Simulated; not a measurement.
**Surface bands of Mo(110), 11 layers**

Aim: the slab bands of Mo(110), 11 layers, with their weight on the outer layers.

Program: an electronic-structure code. Level of theory: plane-wave DFT, PBEsol, built-in PAW, in the first sound run; inputs show where later runs differ. Results are calculated unless marked as measured.

Experimental background.

For Mo (clean (110) face, a compiled value), “Anisotropic work function of elemental crystals” (2019, arxiv:1902.07811) quotes earlier work: work function (clean (110) face, a compiled value) 4.95 eV.

### Step 1. The structure

The cell holds 11 atoms: 11 Mo. Its edges and angles: a = 2.728 Å, b = 2.728 Å, c = 40.274 Å, α = 90.0°, β = 90.0°, γ = 70.5°. Vacuum lies along c.

### Step 2. Relaxing the slab

The structure is relaxed first, because levels and dipoles at a surface follow the positions of the outer atoms.

Contents of input.yaml:

```yaml
crystal:
  lattice:
    - [2.2273863607, -1.575, 0.0]
    - [2.2273863607, 1.575, 0.0]
    - [0.0, 0.0, 40.2738636074]
  atoms:
    - { symbol: Mo, position: [0.0, 0.0, 0.2234699925] }
    - { symbol: Mo, position: [0.5, 0.5, 0.278775994] }
    - { symbol: Mo, position: [0.0, 0.0, 0.3340819955] }
    - { symbol: Mo, position: [0.5, 0.5, 0.389387997] }
    - { symbol: Mo, position: [0.0, 0.0, 0.4446939985] }
    - { symbol: Mo, position: [0.5, 0.5, 0.5] }
    - { symbol: Mo, position: [0.0, 0.0, 0.5553060015] }
    - { symbol: Mo, position: [0.5, 0.5, 0.610612003] }
    - { symbol: Mo, position: [0.0, 0.0, 0.6659180045] }
    - { symbol: Mo, position: [0.5, 0.5, 0.721224006] }
    - { symbol: Mo, position: [0.0, 0.0, 0.7765300075] }
kpoints:
  mp_grid: { grid: [16, 16, 1] }
hamiltonian:
  xc: pbesol
scf:
  occupations: { method: fermi_dirac, width: 0.1 }
  convergence: { dr2_threshold: 1.0e-08 }
efield:
  axis: 3
  dipole_correction: true
  ramp_position: 0.97
  ramp_width: 0.06
relax:
  f_tol: 0.01
  max_steps: 60
  constraints: [{ sites: [3, 4, 5, 6, 7] }]
output:
  write_potential: true
  write_density: true
  volumetric_format: npy
```

Run with:

```bash
> dft run input.yaml --threads 4 --pin off --max-ram 12288MiB --backend cpu --events-out ev --progress --plain --runs-dir out
```

Numbers of over 12 decimals in the logs are rounded to 6 here.

The program printed:

```text
Engine: dft, aarch64-unknown-linux-gnu
Pseudopotentials: kind: paw
Pseudopotential: Mo, paw, valence charge 14, recommended cutoff 420 eV (normal), Mo.paw
Functional definition: PBEsol
  exchange = pbesol_x
  correlation = pbesol_c
Crystal: 11 atoms, lattice volume = 282.572 Å³
Basis set: ecut = 420 eV, 5605 PW (Γ), exchange–correlation on 40×40×540 points (8 copies of the dense FFT grid, shifted against one another)
Bands: 93, of which v1, the nominal top of the filled ones, is band 77 counted from 1 (76 counted from 0)
Symmetry: 4 space group operations
k-points: 73 of 256
Non-local potential: Mo, projectors of the file, l = 0: 3, l = 1: 2, l = 2: 2, l = 3: 1
PAW form: soft (Blöchl's): semilocal exchange-correlation on the pseudo side does not see the compensation charge
PAW frozen core: Mo, regenerated for the run's functional, and the local potential with it (the file was generated under x = pbe(κ = 0.804, μ = 0.219515), c = pbe(β = 0.066725))
PAW one-centre angular grid: Mo, 590 points (default); XC on 64 Gauss nodes
Initial density: superposition of atomic densities (neutral atoms: chi_scale 0, normalization atom), corrected by the library's trained network
Initial wavefunctions: pseudopotential atomic-orbital guess
Functional: x = pbesol(κ = 0.804, μ = 0.123457), c = pbesol(β = 0.046)
SCF iter   1: F=—  HF=-53869.433924 eV  |F-HF|=—  |Δ(HF+E_count)|=         —  Δρ=5.47e-3  dr2=2.77e-1  ethr=1.77e-3  p=0.000 e·Å  D=2.20e-13 V/Å  ΔV_dip=-0.00 eV  dr2_dipole=2.23e-6  V_vac-E_F(+/−)=4.95/4.95 eV  ⟨swp⟩=8.0  Hψ=67708  notcnv=0  defer=166
efield: sawtooth ramp at fractional position 0.9700 (set: `efield.ramp_position`, or a place that a band, a saddle search or an elastic batch's reference lends), width 0.0600; the density the first Hamiltonian is built on has a dipole p = 0.000 e·Å; the dipole correction subtracts the counter field D = 2.20e-13 V/Å, which shifts the + side's vacuum level by -0.00 eV against the − side's; the planar-averaged density in the ramp window peaks in size at 2.8e-5 e/Å³
automatic band count: the SCF goes on with 109 bands, as 93 were too few: the levels above may hold too much charge
preconditioner: auto → LDOS  [metal: Δε(μ)=0.004 eV  Ē_g=5.500 eV  σ=0.100 eV  W_gap=0.01  n_scr=50 (ndim 8)  ℏωp=17.9 eV  f_vac=0.359  D(μ)=7.95/eV (n_scr^D=28)  β→1.0]
SCF iter   2: F=—  HF=-53869.417913 eV  |F-HF|=—  |Δ(HF+E_count)|=   1.60e-2  Δρ=2.77e-3  dr2=4.56e-2  ethr=1.80e-4  p=0.000 e·Å  D=4.46e-6 V/Å  ΔV_dip=-0.00 eV  dr2_dipole=2.98e-6  V_vac-E_F(+/−)=4.81/4.81 eV  ⟨swp⟩=2.3  Hψ=14033  notcnv=0  defer=306
SCF iter   3: F=—  HF=-53869.410504 eV  |F-HF|=—  |Δ(HF+E_count)|=   7.41e-3  Δρ=5.31e-4  dr2=2.30e-3  ethr=2.96e-5  p=0.000 e·Å  D=1.12e-6 V/Å  ΔV_dip=-0.00 eV  dr2_dipole=3.23e-7  V_vac-E_F(+/−)=4.81/4.81 eV  ⟨swp⟩=3.3  Hψ=14357  notcnv=0  defer=306
SCF iter   4: F=—  HF=-53869.410176 eV  |F-HF|=—  |Δ(HF+E_count)|=   3.28e-4  Δρ=1.53e-4  dr2=1.76e-4  ethr=1.49e-6  p=0.000 e·Å  D=4.28e-7 V/Å  ΔV_dip=-0.00 eV  dr2_dipole=3.54e-8  V_vac-E_F(+/−)=4.79/4.79 eV  ⟨swp⟩=2.3  Hψ=11487  notcnv=0  defer=306
SCF iter   5: F=—  HF=-53869.410170 eV  |F-HF|=—  |Δ(HF+E_count)|=   5.61e-6  Δρ=4.20e-5  dr2=2.00e-5  ethr=1.14e-7  p=0.000 e·Å  D=1.00e-7 V/Å  ΔV_dip=-0.00 eV  dr2_dipole=3.19e-9  V_vac-E_F(+/−)=4.79/4.79 eV  ⟨swp⟩=2.9  Hψ=12203  notcnv=0  defer=306
SCF iter   6: F=—  HF=-53869.410235 eV  |F-HF|=—  |Δ(HF+E_count)|=   6.45e-5  Δρ=2.03e-5  dr2=3.34e-6  ethr=1.30e-8  p=-0.000 e·Å  D=-1.08e-8 V/Å  ΔV_dip=0.00 eV  dr2_dipole=6.15e-11  V_vac-E_F(+/−)=4.78/4.78 eV  ⟨swp⟩=2.4  Hψ=11007  notcnv=0  defer=306
SCF iter   7: F=—  HF=-53869.410436 eV  |F-HF|=—  |Δ(HF+E_count)|=   2.01e-4  Δρ=5.35e-6  dr2=2.91e-7  ethr=2.17e-9  p=-0.000 e·Å  D=-4.93e-8 V/Å  ΔV_dip=0.00 eV  dr2_dipole=7.98e-11  V_vac-E_F(+/−)=4.78/4.78 eV  ⟨swp⟩=2.7  Hψ=11691  notcnv=0  defer=258
SCF iter   8: F=—  HF=-53869.410436 eV  |F-HF|=—  |Δ(HF+E_count)|=   1.36e-7  Δρ=3.06e-6  dr2=7.32e-8  ethr=1.89e-10  p=-0.000 e·Å  D=-2.28e-8 V/Å  ΔV_dip=0.00 eV  dr2_dipole=1.59e-11  V_vac-E_F(+/−)=4.78/4.78 eV  ⟨swp⟩=3.0  Hψ=13601  notcnv=0  defer=239
SCF iter   9: F=-53869.410436 eV  HF=-53869.410436 eV  |F-HF|=4.08e-9  |Δ(HF+E_count)|=   1.46e-8  Δρ=8.38e-7  dr2=3.64e-9  ethr=6.49e-12  p=-0.000 e·Å  D=-7.02e-9 V/Å  ΔV_dip=0.00 eV  dr2_dipole=6.34e-12  V_vac-E_F(+/−)=4.78/4.78 eV  ⟨swp⟩=8.1  Hψ=53684  notcnv=0
SCF 1 converged in 9 iterations: F = -53869.410436 eV  dr2 = 3.64e-9
  greatest PAW one-centre occupation: 0.999 electrons in one spin orbital (limit 2), on the Mo atom at site 10 (counted from 0), in its partial waves of l = 0
relax step   1: F+E_penalty+E_count = -53869.41043612 eV  Δ(F+E_penalty+E_count) = +0.000e0 eV  max|allowed force component| = 8.588e-1 eV/Å  Δτ_max = 0.0000 Å  (9 SCF iters, accepted)
Bands: 109, of which v1, the nominal top of the filled ones, is band 77 counted from 1 (76 counted from 0)
Initial density: handed on by an earlier stage of this run
Initial wavefunctions: those handed on with the density
iter 1 solved again at ethr=1.05e-3 eV; its pass at ethr=3.10e-3 eV (dr2=1.62e0 eV) is discarded
SCF iter   1: F=—  HF=-53869.604237 eV  |F-HF|=—  |Δ(HF+E_count)|=         —  Δρ=1.38e-2  dr2=1.61e0  ethr=1.05e-3  p=-0.000 e·Å  D=-7.02e-9 V/Å  ΔV_dip=0.00 eV  dr2_dipole=6.43e-11  V_vac-E_F(+/−)=4.79/4.79 eV  ⟨swp⟩=1.3  Hψ=29243  notcnv=0  defer=316
efield: sawtooth ramp at fractional position 0.9700 (set: `efield.ramp_position`, or a place that a band, a saddle search or an elastic batch's reference lends), width 0.0600; the density the first Hamiltonian is built on has a dipole p = -0.000 e·Å; the dipole correction subtracts the counter field D = -7.02e-9 V/Å, which shifts the + side's vacuum level by +0.00 eV against the − side's; the planar-averaged density in the ramp window peaks in size at 3.6e-6 e/Å³
preconditioner: auto → LDOS  [metal: Δε(μ)=0.002 eV  Ē_g=5.608 eV  σ=0.100 eV  W_gap=0.00  n_scr=50 (ndim 8)  ℏωp=17.9 eV  f_vac=0.368  D(μ)=7.44/eV (n_scr^D=26)  β→1.0]
SCF iter   2: F=—  HF=-53869.528407 eV  |F-HF|=—  |Δ(HF+E_count)|=   7.58e-2  Δρ=6.55e-3  dr2=4.25e-1  ethr=1.04e-3  p=0.000 e·Å  D=8.25e-7 V/Å  ΔV_dip=-0.00 eV  dr2_dipole=1.24e-10  V_vac-E_F(+/−)=4.52/4.52 eV  ⟨swp⟩=2.8  Hψ=12685  notcnv=0  defer=320
SCF iter   3: F=—  HF=-53869.488858 eV  |F-HF|=—  |Δ(HF+E_count)|=   3.95e-2  Δρ=2.39e-3  dr2=5.13e-2  ethr=2.76e-4  p=0.000 e·Å  D=4.58e-7 V/Å  ΔV_dip=-0.00 eV  dr2_dipole=7.46e-11  V_vac-E_F(+/−)=4.60/4.60 eV  ⟨swp⟩=2.8  Hψ=13773  notcnv=0  defer=347
[...]
SCF iter   9: F=-53869.534368 eV  HF=-53869.534368 eV  |F-HF|=1.19e-8  |Δ(HF+E_count)|=   4.63e-8  Δρ=1.55e-6  dr2=9.86e-9  ethr=6.49e-12  p=-0.000 e·Å  D=-1.99e-9 V/Å  ΔV_dip=0.00 eV  dr2_dipole=1.08e-11  V_vac-E_F(+/−)=4.64/4.64 eV  ⟨swp⟩=8.9  Hψ=54721  notcnv=0
SCF 3 converged in 9 iterations: F = -53869.534368 eV  dr2 = 9.86e-9
relax step   3: F+E_penalty+E_count = -53869.53436791 eV  Δ(F+E_penalty+E_count) = -5.541e-2 eV  max|allowed force component| = 8.934e-2 eV/Å  Δτ_max = 0.0853 Å  (9 SCF iters, accepted)
[...]
relax step   4: F+E_penalty+E_count = -53869.53897473 eV  Δ(F+E_penalty+E_count) = -4.607e-3 eV  max|allowed force component| = 2.825e-2 eV/Å  Δτ_max = 0.0466 Å  (9 SCF iters, accepted)
SCF iter   1: F=—  HF=-53869.539200 eV  |F-HF|=—  |Δ(HF+E_count)|=         —  Δρ=6.69e-4  dr2=6.79e-3  ethr=4.75e-5  p=0.000 e·Å  D=7.57e-11 V/Å  ΔV_dip=-0.00 eV  dr2_dipole=6.86e-14  V_vac-E_F(+/−)=4.65/4.65 eV  ⟨swp⟩=2.0  Hψ=11502  notcnv=0  defer=384
efield: sawtooth ramp at fractional position 0.9700 (set: `efield.ramp_position`, or a place that a band, a saddle search or an elastic batch's reference lends), width 0.0600; the density the first Hamiltonian is built on has a dipole p = 0.000 e·Å; the dipole correction subtracts the counter field D = 7.57e-11 V/Å, which shifts the + side's vacuum level by -0.00 eV against the − side's; the planar-averaged density in the ramp window peaks in size at 4.2e-6 e/Å³
preconditioner: auto → LDOS  [metal: Δε(μ)=0.002 eV  Ē_g=5.573 eV  σ=0.100 eV  W_gap=0.00  n_scr=50 (ndim 8)  ℏωp=17.9 eV  f_vac=0.367  D(μ)=7.64/eV (n_scr^D=28)  β→1.0]
SCF iter   2: F=—  HF=-53869.539007 eV  |F-HF|=—  |Δ(HF+E_count)|=   1.93e-4  Δρ=2.22e-4  dr2=3.85e-4  ethr=4.41e-6  p=-0.000 e·Å  D=-7.90e-9 V/Å  ΔV_dip=0.00 eV  dr2_dipole=1.71e-12  V_vac-E_F(+/−)=4.64/4.64 eV  ⟨swp⟩=1.6  Hψ=9318  notcnv=0  defer=384
SCF iter   3: F=—  HF=-53869.538961 eV  |F-HF|=—  |Δ(HF+E_count)|=   4.57e-5  Δρ=1.05e-4  dr2=6.48e-5  ethr=2.50e-7  p=-0.000 e·Å  D=-1.42e-8 V/Å  ΔV_dip=0.00 eV  dr2_dipole=3.98e-13  V_vac-E_F(+/−)=4.64/4.64 eV  ⟨swp⟩=2.9  Hψ=13728  notcnv=0  defer=384
SCF iter   4: F=—  HF=-53869.538959 eV  |F-HF|=—  |Δ(HF+E_count)|=   2.06e-6  Δρ=1.66e-5  dr2=1.68e-6  ethr=4.21e-8  p=-0.000 e·Å  D=-5.56e-9 V/Å  ΔV_dip=0.00 eV  dr2_dipole=3.19e-12  V_vac-E_F(+/−)=4.64/4.64 eV  ⟨swp⟩=2.7  Hψ=12163  notcnv=0  defer=384
SCF iter   5: F=—  HF=-53869.539148 eV  |F-HF|=—  |Δ(HF+E_count)|=   1.88e-4  Δρ=6.23e-6  dr2=1.55e-7  ethr=1.09e-9  p=-0.000 e·Å  D=-2.89e-9 V/Å  ΔV_dip=0.00 eV  dr2_dipole=2.88e-13  V_vac-E_F(+/−)=4.64/4.64 eV  ⟨swp⟩=2.8  Hψ=13509  notcnv=0  defer=384
SCF iter   6: F=—  HF=-53869.539148 eV  |F-HF|=—  |Δ(HF+E_count)|=   8.14e-8  Δρ=2.56e-6  dr2=2.31e-8  ethr=1.01e-10  p=-0.000 e·Å  D=-9.52e-10 V/Å  ΔV_dip=0.00 eV  dr2_dipole=6.81e-12  V_vac-E_F(+/−)=4.64/4.64 eV  ⟨swp⟩=2.4  Hψ=11109  notcnv=0  defer=384
SCF iter   7: F=-53869.539148 eV  HF=-53869.539148 eV  |F-HF|=1.48e-9  |Δ(HF+E_count)|=   3.57e-8  Δρ=1.10e-6  dr2=7.04e-9  ethr=6.49e-12  p=0.000 e·Å  D=8.58e-10 V/Å  ΔV_dip=-0.00 eV  dr2_dipole=2.82e-13  V_vac-E_F(+/−)=4.65/4.65 eV  ⟨swp⟩=10.4  Hψ=49395  notcnv=0
SCF 5 converged in 7 iterations: F = -53869.539148 eV  dr2 = 7.04e-9
relax step   5: F+E_penalty+E_count = -53869.53914765 eV  Δ(F+E_penalty+E_count) = -1.729e-4 eV  max|allowed force component| = 1.396e-3 eV/Å  Δτ_max = 0.0074 Å  (7 SCF iters, accepted)
NSCF: frozen V_eff on 73 k-points
the band table was solved once a step of the walk had ended and its energy, with any forces and stress, was formed, with the checks that follow a solve (39668 applications of the Hamiltonian). They found nothing against the state; the energy, forces and stress were not computed again (output.eigenvalues in the input reference)
WARN: The output density's exchange-correlation potential varies sharply where the density is thin. Do not read a vacuum level from v_tot or v_xc, or from such a field of the output density. On a cell that repeats whose density bears no net charge and no dipole along the vacuum's axis use v_es (v_loc + v_h of the components); under efield.dipole_correction with no amplitude use v_es + v_field, which holds any externa [...]
SCF converged after 7 iterations
Free energy (F): -53869.539148 eV
Harris-Foulkes:  -53869.539148 eV  (|F-HF|=1.48e-9)
Internal energy: -53869.284154 eV  (E = F + TS)
E sigma→0 (E₀):  -53869.411651 eV
Entropy (-TS):   -0.254993 eV (-23.181 meV/atom)
Fermi energy:    10.984975 eV
Dipole field:    D = 0.000001 V/Å  (p = 0.000001 e·Å, saw-weighted, corrected)
Work function:   Φ+ = 4.6455 eV   Φ− = 4.6455 eV
Levels:          The Fermi level and band energies are counted from a zero that moves with the ramp; work functions are not
--- Per-component energies (eV) ---
  E_band       = -2150.306458
  E_kinetic    = 4848.894851
  E_local      = -334767.729086  (includes V_loc(G=0)·N_el)
  E_nonlocal   = 1592.522223
  E_hartree    = 165141.785063
  E_xc         = -2004.285429
  E_vxc        = -2510.306908  (∫ρ·V_xc dr)
  E_paw        = -34582.377668  (= ΣΔE_a)
  E_vpaw       = -1597.289924  (= ΣTr[D̂ρ^β])
  E_aug_tail   = 0.000414  (compensation charges beyond the density's cutoff)
  E_efield     = 0.000000  (sawtooth field / dipole correction)
  E_vefield    = 0.000000  (∫n·V_field dr)
  E_ewald      = 145899.603185
  E_core_change = 2.302293  (= ΣΔE_core)
  E_smearing   = -0.254993  (= −TS)
  E_closure    = -0.000000  (closes the sum)
  Σ components = -53869.539148   (vs F -53869.539148, Δ=0.00e0)
--- Forces (eV/Å), atoms counted from 1 ---
  atom   1  Mo     0.00000000     0.00000000     0.00070703
  atom   2  Mo     0.00000000    -0.00000000    -0.00127677
  atom   3  Mo     0.00000000     0.00000000     0.00139597
  atom   4  Mo     0.00000000     0.00000000     0.20343158
  atom   5  Mo     0.00000000     0.00000000     0.02821144
  atom   6  Mo     0.00000000     0.00000000     0.00000014
  atom   7  Mo     0.00000000    -0.00000000    -0.02821186
  atom   8  Mo     0.00000000    -0.00000000    -0.20343236
  atom   9  Mo     0.00000000    -0.00000000    -0.00139503
  atom  10  Mo     0.00000000     0.00000000     0.00127697
  atom  11  Mo     0.00000000    -0.00000000    -0.00070693
  max |Σ_I F_I| component: 1.70e-7 eV/Å
--- Band table (eV; the first three rows and the last of 73) ---
  k-point 0: bands = [... 73 lower, 9.7430, 9.7542, 10.1209, 10.2213, 10.6391, 10.9305, 11.2954, 11.6185, ... 28 higher]
  k-point 1: bands = [... 73 lower, 9.8381, 9.9879, 9.9964, 10.3313, 10.6355, 10.8448, 11.2631, 11.4946, ... 28 higher]
  k-point 2: bands = [... 73 lower, 10.0161, 10.1588, 10.1655, 10.3692, 10.5657, 10.7617, 11.0066, 11.1532, ... 28 higher]
  k-point 72: bands = [... 73 lower, 11.3813, 11.6339, 11.8063, 12.1136, 12.3552, 12.4168, 12.4821, 12.6772, ... 28 higher]
--- Relaxed structure (5 steps of the walk, 5 accepted, 0 SCFs on fresh bases) ---
  F+E_penalty+E_count = -53869.53914765 eV   max|allowed force component| = 1.396e-3 eV/Å
  atoms:
    - { symbol: Mo, position: [-3.0200821850463825e-18, 3.0200821850463825e-18, 0.227725] }
    - { symbol: Mo, position: [0.500000, 0.500000, 0.279783] }
    - { symbol: Mo, position: [-4.577586452143205e-19, 4.577586452143205e-19, 0.334727] }
    - { symbol: Mo, position: [0.500000, 0.500000, 0.389388] }
    - { symbol: Mo, position: [0.0, 0.0, 0.444694] }
    - { symbol: Mo, position: [0.500000, 0.500000, 0.500000] }
    - { symbol: Mo, position: [0.0, 0.0, 0.555306] }
    - { symbol: Mo, position: [0.500000, 0.500000, 0.610612] }
    - { symbol: Mo, position: [4.577609905693935e-19, -4.577609905693935e-19, 0.665273] }
    - { symbol: Mo, position: [0.500000, 0.500000, 0.720217] }
    - { symbol: Mo, position: [3.0200852881215335e-18, -3.0200852881215335e-18, 0.772275] }
```

Wall time 6.1 min (4 threads of Arm Neoverse V1, shared host); peak memory 2 GiB.

Step by step:

```
step  energy less that of the first step (eV)  largest force component (eV/Å)
   1                                   0.0000                          0.8588
   2                                  -0.0685                          0.7581
   3                                  -0.1239                          0.0893
   4                                  -0.1285                          0.0282
   5                                  -0.1287                          0.0014
```

The run keeps the 4 symmetry operations that it works with, so distortions that break them were not tested.

The atoms that moved most (Å):

| atom | dx | dy | dz | length |
| --- | --- | --- | --- | --- |
| Mo11 | 0.000 | 0.000 | -0.171 | 0.171 |
| Mo1 | 0.000 | 0.000 | 0.171 | 0.171 |
| Mo10 | 0.000 | 0.000 | -0.041 | 0.041 |
| Mo2 | 0.000 | 0.000 | 0.041 | 0.041 |
| Mo9 | 0.000 | 0.000 | -0.026 | 0.026 |
| Mo3 | 0.000 | 0.000 | 0.026 | 0.026 |

Final coordinates:

```cif
data_structure
_symmetry_space_group_name_H-M 'P 1'
_symmetry_Int_Tables_number 1
_cell_length_a 2.7280
_cell_length_b 2.7280
_cell_length_c 40.2739
_cell_angle_alpha 90.000
_cell_angle_beta 90.000
_cell_angle_gamma 70.529
_cell_volume 282.57
loop_
_atom_site_label
_atom_site_type_symbol
_atom_site_fract_x
_atom_site_fract_y
_atom_site_fract_z
_atom_site_occupancy
Mo1 Mo 0.00000 0.00000 0.22773 1
Mo2 Mo 0.50000 0.50000 0.27978 1
Mo3 Mo 0.00000 0.00000 0.33473 1
Mo4 Mo 0.50000 0.50000 0.38939 1
Mo5 Mo 0.00000 0.00000 0.44469 1
Mo6 Mo 0.50000 0.50000 0.50000 1
Mo7 Mo 0.00000 0.00000 0.55531 1
Mo8 Mo 0.50000 0.50000 0.61061 1
Mo9 Mo 0.00000 0.00000 0.66527 1
Mo10 Mo 0.50000 0.50000 0.72022 1
Mo11 Mo 0.00000 0.00000 0.77227 1
```

This step gave:

* energy at zero smearing: -53869.4117 eV
* work function, upper face: 4.645 eV

The relaxation took 5 steps and lowered the energy by 0.13 eV; the largest force on the free atoms ends at 0.0014 eV/Å.

The work function of the upper face is 4.65 eV.

(Continued in part 2 of 3.)

[Logs are printed without paths, hosts, clocks, repeated set-up lines and the standing remarks that a program may print on its own settings, such as how far it seeks lower states.]

[Hosts, paths, dates, database ids (printed as entryN), source tags and the programs' standing remarks are cut or masked in the printed files.]

[Maps of the electrostatic potential energy from the program leave out the sawtooth potential of an applied field or a dipole correction, so their vacuum need not be flat; planar profiles and work functions include it.]
